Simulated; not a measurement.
## Computing U for Ce in CeAl3Cu

Aim: a Hubbard U for Ce in CeAl3Cu from linear response.

Program: an electronic-structure code. Level of theory: functionals named at each step; plane waves, U on orthogonalised atomic orbitals unless named otherwise, collinear spin, no spin–orbit coupling. Results are calculated unless marked as measured.

In doubt: a part-filled 4f shell, where there is one, can sit in one of many states, so energies may not be the lowest and differences between runs may mislead; too few empty bands were carried (step 5), so the values of those runs are not to be relied on.

### 1. Set-up

The structure is tetragonal, space group I4mm (No. 107). The conventional cell has a = 4.227 Å, b = 4.227 Å, c = 10.624 Å, α = 90.00°, β = 90.00°, γ = 90.00°. Nearest to Ce lie 12 Al at 3.14 to 3.40 Å and 4 Cu at 3.31 Å. Nearest to Al lie 1 Cu at 2.39 Å and 4 Al at 2.70 Å and 4 Ce at 3.14 Å. Nearest to Al lie 2 Cu at 2.45 Å and 6 Al at 2.70 to 2.99 Å and 4 Ce at 3.39 to 3.40 Å. Nearest to Cu lie 5 Al at 2.39 to 2.45 Å and 4 Ce at 3.31 Å. Farther neighbours are not listed.

The cell comes from a database of computed structures, and need not be the one that the compound takes in experiment.

Open 4f shells have many stationary orbital fillings and no spin–orbit coupling acts here, so energy differences of a few meV can stem from the filling and not from the order.

### 2. The magnetic state

The response depends on the magnetic state, so a state is chosen first, with a typed U.

One start converged, under PBE with U = 6.12 eV on Ce f, ortho-atomic projectors.

File input.yaml:

```yaml
crystal:
  lattice:
    - [-2.1133248, 2.1133248, 5.31179503]
    - [2.1133248, -2.1133248, 5.31179503]
    - [2.1133248, 2.1133248, -5.31179503]
  atoms:
    - { symbol: Ce, position: [0.98403421, 0.98403421, 0.0], spin: 1.0 }
    - { symbol: Al, position: [0.39268783, 0.39268783, 0.0] }
    - { symbol: Al, position: [0.23473363, 0.73473363, 0.5] }
    - { symbol: Al, position: [0.73473363, 0.23473363, 0.5] }
    - { symbol: Cu, position: [0.61810068, 0.61810068, 0.0] }
magnetization:
  spin_polarized: true
kpoints:
  mp_grid: { grid: [10, 10, 10] }
hamiltonian:
  xc: pbe
  hubbard:
    sites: [{ species: Ce, l: f, u_eff: 6.12 }]
    projectors: ortho-atomic
scf:
  occupations: { method: fermi_dirac, width: 0.1 }
output:
  eigenvalues: true
```

On the command line:

```console
$ dft run input.yaml --threads 4 --pin off --max-ram 8192MiB --backend cpu --events-out ev --progress --plain --runs-dir out
```

Numbers of over 12 decimals in the logs are rounded to 6 here.

Output:

```text
basis.fft_grid_basis auto: the FFT boxes are laid along the combinations [[1, 0, 1], [0, 1, 1], [0, 0, 1]] of the cell's own vectors, 4.227, 4.227 and 6.095 Å long. The dense box has 30×30×45 points. Along the cell's own vectors, as sized, it would have 45×45×45, 2.25 times as many. Of the 8 symmetry operations that the crystal satisfies within crystal.symmetry.tolerance (time reversal apart; of a slab, those that ke [...]
band count auto-derived: 30 (N_el = 40.0; filled up to band 20; 26 by the electrons, moments and atoms)
Engine: dft, aarch64-unknown-linux-gnu
Pseudopotentials: kind: paw
Pseudopotential: Ce, paw, valence charge 12, recommended cutoff 420 eV (normal), Ce.paw
Pseudopotential: Al, paw, valence charge 3, recommended cutoff 420 eV (normal), Al.paw
Pseudopotential: Cu, paw, valence charge 19, recommended cutoff 420 eV (normal), Cu.paw
Functional definition: PBE
  parameter kappa = 0.804
  parameter beta = 0.066725
  exchange = pbe_x(kappa = kappa, mu = beta*pi^2/3)
  correlation = pbe_c(beta = beta)
Crystal: 5 atoms, lattice volume = 94.893 Å³
Basis set: ecut = 420 eV, 1837 PW (Γ), FFT grids on a1+a3, a2+a3, a3
Bands: 36, of which v1, the nominal top of the filled ones, is band 20 counted from 1 (19 counted from 0)
Symmetry: 8 space group operations
Space group: I4mm (ITA 107), of the structure as read, at distance tolerance 4.6e-5 Å
Magnetic group: BNS 107.227 (UNI 887), of the structure as read, at distance tolerance 4.6e-5 Å
k-points: 102 of 1000 (time reversal used)
Non-local potential: Ce, projectors of the file, l = 0: 3, l = 1: 2, l = 2: 2, l = 3: 3
[...]
Magnetization: 1.0210 μB (20.5105 up, 19.4895 down)
Absolute magnetization: 1.0823 μB (∫|ρ↑−ρ↓|, with the PAW one-centre terms)
Spin contamination: 0.0574 ħ² per cell (⟨S²⟩ above its minimum at these occupations)
Per-site moments (μB) at R_I (Å): [(0.987974, 1.296196), (-0.00248675, 0.987811), (-0.00349186, 1.010533), (-0.00349186, 1.010533), (-0.00284624, 0.987811)]
Free energy (F): -14814.873125 eV
Harris-Foulkes:  -14814.873125 eV  (|F-HF|=8.29e-8)
Internal energy: -14814.829650 eV  (E = F + TS)
E sigma→0 (E₀):  -14814.851387 eV
Entropy (-TS):   -0.043474 eV (-8.695 meV/atom)
Fermi energy:    10.376454 eV
--- Per-component energies (eV) ---
  E_band       = -489.200750
  E_kinetic    = 737.661026
  E_local      = -6698.385794  (includes V_loc(G=0)·N_el)
  E_nonlocal   = 375.991410
  E_hartree    = 2984.211288
  E_xc         = -432.263049
  E_vxc        = -450.542567  (∫ρ·V_xc dr)
  E_hubbard    = 0.180744  (on-site DFT+U / exact-exchange correction)
  E_vhub       = -2.806955  (the Hubbard potential's part of the band-sum identity)
  E_paw        = -8540.036383  (= ΣΔE_a)
  E_vpaw       = -419.570749  (= ΣTr[D̂ρ^β])
  E_aug_tail   = 0.000283  (compensation charges beyond the density's cutoff)
  E_ewald      = -3242.189174
  E_smearing   = -0.043474  (= −TS)
  E_closure    = -0.000000  (closes the sum)
  Σ components = -14814.873125   (vs F -14814.873125, Δ=0.00e0)
--- Band table (eV; the first three rows and the last of 204) ---
  k-point 0 ↑: bands = [... 16 lower, 7.6458, 8.8690, 8.8690, 9.3570, 11.2606, 12.1254, 12.1254, 12.1979, ... 12 higher]
  k-point 1 ↑: bands = [... 16 lower, 7.6283, 8.2419, 9.1190, 9.6648, 10.8843, 11.6787, 12.2900, 12.5964, ... 12 higher]
  k-point 2 ↑: bands = [... 16 lower, 7.6317, 7.7015, 9.2171, 9.5506, 9.5614, 12.7358, 12.8439, 13.2411, ... 12 higher]
  k-point 101 ↓: bands = [... 16 lower, 9.2113, 9.2113, 10.4885, 11.2968, 11.5804, 11.5804, 13.3220, 13.3639, ... 12 higher]
Occupation matrices written to <dir>
[key lines of the parts left out:]
SCF converged after 18 iterations (10 of them in the search for the orbital order of the open f shells)
```

Elapsed: 2.2 min, on 4 threads of Arm Neoverse N1, shared host; peak memory 0.96 GiB.

Spin moment in the sphere by atom:

```csv
atom,spin moment in the sphere (μB)
Ce1,0.988
Al2,-0.002
Al3,-0.003
Al4,-0.003
Cu5,-0.003
```

### 3. PBE

A run without U, to see what the plain functional makes of this start.

Changes to input.yaml since step 2:

```diff
@@ -6,3 +6,3 @@
   atoms:
-    - { symbol: Ce, position: [0.98403421, 0.98403421, 0.0], spin: 1.0 }
+    - { symbol: Ce, position: [0.98403421, 0.98403421, 0.0], spin: 1.1 }
     - { symbol: Al, position: [0.39268783, 0.39268783, 0.0] }
@@ -14,8 +14,5 @@
 kpoints:
-  mp_grid: { grid: [10, 10, 10] }
+  mp_grid: { grid: [11, 11, 11] }
 hamiltonian:
   xc: pbe
-  hubbard:
-    sites: [{ species: Ce, l: f, u_eff: 6.12 }]
-    projectors: ortho-atomic
 scf:
```

Output:

```text
[...]
Crystal: 5 atoms, lattice volume = 94.893 Å³
Basis set: ecut = 420 eV, 1837 PW (Γ), FFT grids on a1+a3, a2+a3, a3
Bands: 30, of which v1, the nominal top of the filled ones, is band 20 counted from 1 (19 counted from 0)
Symmetry: 8 space group operations
[...]
k-points: 126 of 1331 (time reversal used)
[...]
Starting moments: Σ|m| = 1.1 μB on 1 of 5 sites
[...]
SCF iter   1: F=—  HF=-14821.331133 eV  |F-HF|=—  |Δ(HF+E_count)|=         —  Δρ=1.70e-1 (↑1.70e-1 ↓1.65e-1)  dr2=8.09e1  dr2_m=3.08e-1  M=0.380 μB ∫|m|=0.496 μB  β_m=0.30  ethr=3.10e-3  ⟨swp⟩=5.9  Hψ=33847  notcnv=0
[...]
SCF iter  16: F=-14815.502523 eV  HF=-14815.502523 eV  |F-HF|=1.94e-9  |Δ(HF+E_count)|=   5.88e-9  Δρ=1.19e-6 (↑1.19e-6 ↓2.71e-7)  dr2=2.24e-9  dr2_m=2.71e-10  M=0.694 μB ∫|m|=0.726 μB  ethr=2.95e-11  ⟨swp⟩=1.9  Hψ=22924  notcnv=0
SCF 1 converged in 16 iterations: F = -14815.502523 eV  dr2 = 2.24e-9
[...]
the search or the solves at the SCF's close seem to have found levels that the self-consistency loop had missed (the run counts 2). By its estimate they hold under 1e-12 electrons; where the run keeps them, the occupations were computed again with them
SCF converged after 16 iterations
Magnetization: 0.6943 μB (20.3471 up, 19.6529 down)
Absolute magnetization: 0.7274 μB (∫|ρ↑−ρ↓|, with the PAW one-centre terms)
[...]
Per-site moments (μB) at R_I (Å): [(0.644191, 1.296196), (-0.000413966, 0.987811), (-0.00211889, 1.010533), (-0.00211889, 1.010533), (-0.000525557, 0.987811)]
Free energy (F): -14815.502523 eV
[...]
Internal energy: -14815.278517 eV  (E = F + TS)
E sigma→0 (E₀):  -14815.390520 eV
Entropy (-TS):   -0.224007 eV (-44.801 meV/atom)
Fermi energy:    10.384379 eV
[...]
--- Band table (eV; the first three rows and the last of 252) ---
  k-point 0 ↑: bands = [... 16 lower, 8.8556, 8.8556, 9.2334, 10.4710, 10.4710, 10.5036, 10.6392, 10.6833, ... 6 higher]
  k-point 1 ↑: bands = [... 16 lower, 8.2652, 9.0326, 9.6012, 10.2912, 10.4523, 10.6063, 10.6435, 10.6773, ... 6 higher]
  k-point 2 ↑: bands = [... 16 lower, 7.7338, 9.1434, 9.5608, 9.5895, 10.5780, 10.6360, 10.6618, 10.6760, ... 6 higher]
  k-point 125 ↓: bands = [... 16 lower, 9.0965, 9.5697, 10.5640, 10.8193, 10.9075, 10.9456, 10.9711, 11.1415, ... 6 higher]
```

Elapsed: 91 s, on 4 threads; peak memory 0.81 GiB; 5.4 min of CPU time.

Read from the output:

* magnetization: 0.694 μB
* final state: ferromagnetic
* largest moment: 0.644 μB

### 4. A changed input

The input is changed on purpose, to see how the run answers a poor choice.

Changes to input.yaml since step 3:

```diff
@@ -18,3 +18,3 @@
 scf:
-  occupations: { method: fermi_dirac, width: 0.1 }
+  max_iter: 100
 output:
```

Output:

```text
Error: YAML parse error: `scf.occupations.method` is required: fixed only where the cell keeps a band gap throughout the run, explicit beside scf.occupations.values (under evaluate: without them), else a smearing such as fermi_dirac (scf.occupations.width is optional; its entry in the input reference gives the default)
```

Elapsed: 0.06 s, on 4 threads; peak memory 0.022 GiB.

The program refused the input before any cycle.

The program's message: “Error: YAML parse error: `scf.occupations.method` is required: fixed only where the cell keeps a band gap throughout the run, explicit beside scf.occupations.values (under evaluate: without them), els …”

The change that led to it: scf.occupations = null.

### 5. PBE, one cell

The cheapest recipe shifts the site in the one cell.

Changes to input.yaml since step 4:

```diff
@@ -14,7 +14,10 @@
 kpoints:
-  mp_grid: { grid: [11, 11, 11] }
+  mp_grid: { grid: [9, 9, 9] }
 hamiltonian:
   xc: pbe
+  hubbard:
+    sites: [{ species: Ce, l: f, u_eff: linear-response }]
+    projectors: ortho-atomic
 scf:
-  max_iter: 100
+  occupations: { method: fermi_dirac, width: 0.1 }
 output:
```

Output:

```text
[...]
davidson cushion auto → on  (block headroom 5 < Hubbard manifold empty extent 7; pin scf.eigensolver.cushion to override)
LR-U cycle 1: input U_eff = [0.000] eV
Crystal: 5 atoms, lattice volume = 94.893 Å³
Basis set: ecut = 420 eV, 1837 PW (Γ), FFT grids on a1+a3, a2+a3, a3
Bands: 26, of which v1, the nominal top of the filled ones, is band 20 counted from 1 (19 counted from 0)
Symmetry: 8 space group operations
[...]
k-points: 75 of 729 (time reversal used)
[...]
Starting moments: Σ|m| = 1.1 μB on 1 of 5 sites
[...]
SCF iter   1: F=—  HF=-14823.470773 eV  |F-HF|=—  |Δ(HF+E_count)|=         —  Δρ=1.57e-1 (↑1.57e-1 ↓1.52e-1)  dr2=6.77e1  dr2_m=2.25e-1  M=0.149 μB ∫|m|=0.235 μB  β_m=0.30  ethr=1.00e-1  ⟨swp⟩=4.8  Hψ=14457  notcnv=0
[...]
SCF iter  15: F=—  HF=-14815.499704 eV  |F-HF|=—  |Δ(HF+E_count)|=   4.43e-4  Δρ=9.50e-4 (↑9.50e-4 ↓2.57e-4)  dr2=6.17e-4  dr2_m=3.01e-4  M=0.633 μB ∫|m|=0.661 μB  β_m=0.30  ethr=6.79e-7  ⟨swp⟩=2.5  Hψ=8844  notcnv=0
[...]
spin-set hold released at iteration 15 (site moments' squared step at or under half its running peak, from the soft ceiling on): the magnetisation degrees of freedom join the quasi-Newton model from the next iteration; the mixer history was flushed
SCF iter  16: F=—  HF=-14815.500610 eV  |F-HF|=—  |Δ(HF+E_count)|=   9.06e-4  Δρ=6.30e-4 (↑1.48e-4 ↓6.30e-4)  dr2=3.87e-4  dr2_m=1.09e-4  M=0.633 μB ∫|m|=0.661 μB  β_m=0.52  ethr=6.79e-7  ⟨swp⟩=4.5  Hψ=10956  notcnv=0
[...]
SCF iter  31: F=-14815.502227 eV  HF=-14815.502227 eV  |F-HF|=1.82e-12  |Δ(HF+E_count)|=  1.82e-12  Δρ=4.96e-8 (↑4.96e-8 ↓2.26e-8)  dr2=4.01e-12  dr2_m=3.48e-13  M=0.695 μB ∫|m|=0.727 μB  ethr=1.33e-12 (applied; sched 1.00e-12)  ⟨swp⟩=2.0  Hψ=8696  notcnv=0
the highest band holds 4.127e-2 of 1 at k-index 0 (spin ↑), k = (0.0000, 0.0000, 0.0000), over the threshold 1e-3 (by scf.eigensolver.empty_state_threshold) — raise scf.n_extra_bands (try 31 bands in all)
SCF 1 converged in 31 iterations: F = -14815.502227 eV  dr2 = 4.01e-12
[...]
Starting moments: Σ|m| = 1.1 μB on 1 of 5 sites; this step starts from the density that it was given
[...]
SCF 2 converged in 15 iterations: F = -14815.488674 eV  dr2 = 3.94e-12
LR-U cycle 1: largest |computed − input| of the U and V asked for = 4.9358 eV
LR-U result after 1 cycle(s), on one cell, whose images are shifted too, at d_alpha = 0.0125 eV:
  orbit [0]: n₀ = 1.0854, χ₀ = -1.0711 eV⁻¹, χ = -0.1704 eV⁻¹, U = 4.936 eV (written back: yes)
Signs of the perturbation — each orbit's converged response is one sign's alone; on orbit [0], the minus sign is not solved: the plus sign's trace and free energy read its response alike
[...]
spin-set hold released at iteration 6 (site moments contracting): the magnetisation degrees of freedom join the quasi-Newton model from the next iteration; the mixer history was flushed
[...]
SCF 3 converged in 28 iterations: F = -14814.912589 eV  dr2 = 2.63e-9
Symmetry: 2 space group operations
k-points: 205 of 729 (time reversal used)
[...]
SCF 4 converged in 4 iterations: F = -14814.912589 eV  dr2 = 4.54e-8
an SCF along what the orbitals of the run's state read of its open shells (or to have them read: on a GPU, or by another smearing), with 6 of the crystal's symmetry operations given up (205 k-points in place of 75), reached no lower state that the run goes on to. This is no proof of a minimum
SCF converged after 28 iterations
Magnetization: 1.0160 μB (20.5080 up, 19.4920 down)
Absolute magnetization: 1.0791 μB (∫|ρ↑−ρ↓|, with the PAW one-centre terms)
[...]
Per-site moments (μB) at R_I (Å): [(0.982810, 1.296196), (-0.00268811, 0.987811), (-0.00357094, 1.010533), (-0.00357094, 1.010533), (-0.00289384, 0.987811)]
Free energy (F): -14814.912589 eV
[...]
Internal energy: -14814.869320 eV  (E = F + TS)
E sigma→0 (E₀):  -14814.890955 eV
Entropy (-TS):   -0.043269 eV (-8.654 meV/atom)
Fermi energy:    10.370112 eV
[...]
--- Band table (eV; the first three rows and the last of 150) ---
  k-point 0 ↑: bands = [... 16 lower, 8.2122, 8.8676, 8.8676, 9.3504, 11.2313, 12.0288, 12.0288, 12.1772, ... 2 higher]
  k-point 1 ↑: bands = [... 16 lower, 8.1616, 8.1730, 9.1625, 9.6686, 10.6891, 11.7331, 12.2938, 12.5463, ... 2 higher]
  k-point 2 ↑: bands = [... 16 lower, 7.6181, 8.1595, 9.1625, 9.4157, 9.5073, 12.6754, 12.8680, 13.0069, ... 2 higher]
  k-point 74 ↓: bands = [... 16 lower, 9.1969, 9.6814, 10.6905, 11.1643, 11.6745, 11.6913, 12.9973, 13.1138, ... 2 higher]
Occupation matrices written to <dir>
```

Run time: 6.5 min. Hardware: 4 threads; peak memory 2.6 GiB; 24 min of CPU time.

Site by site:

```csv
site,electrons,χ₀ (1/eV),χ (1/eV),U (eV)
Ce1,1.085,-1.071,-0.1704,4.94
```

For Ce1 the on-site elements alone give 1/χ₀ − 1/χ = 4.94 eV, the inverses of the full matrices 4.94 eV, and the program reports 4.94 eV. The state, moments and gap printed next belong to the closing SCF at this U.

Numbers from this step:

```
magnetization  : 1.016 μB
final state    : ferromagnetic
largest moment : 0.983 μB
```

U on Ce is 4.94 eV. All images of the site are shifted together here, so the value is not converged.

(Part 1 of 2 ends here.)

[Logs and program files are shortened in this print: banners, set-up blocks, solver, clock and traceback lines can be left out without a mark of their own.]

[Logs are printed without paths, hosts, clocks, repeated set-up lines and the standing remarks that a program may print on its own settings, such as how far it seeks lower states.]

[Hosts, paths, dates, database ids (printed as entryN), source tags and the programs' standing remarks are cut or masked in the printed files.]

[Where a cell is said to come from a database of computed structures, the database is the Materials Project.]
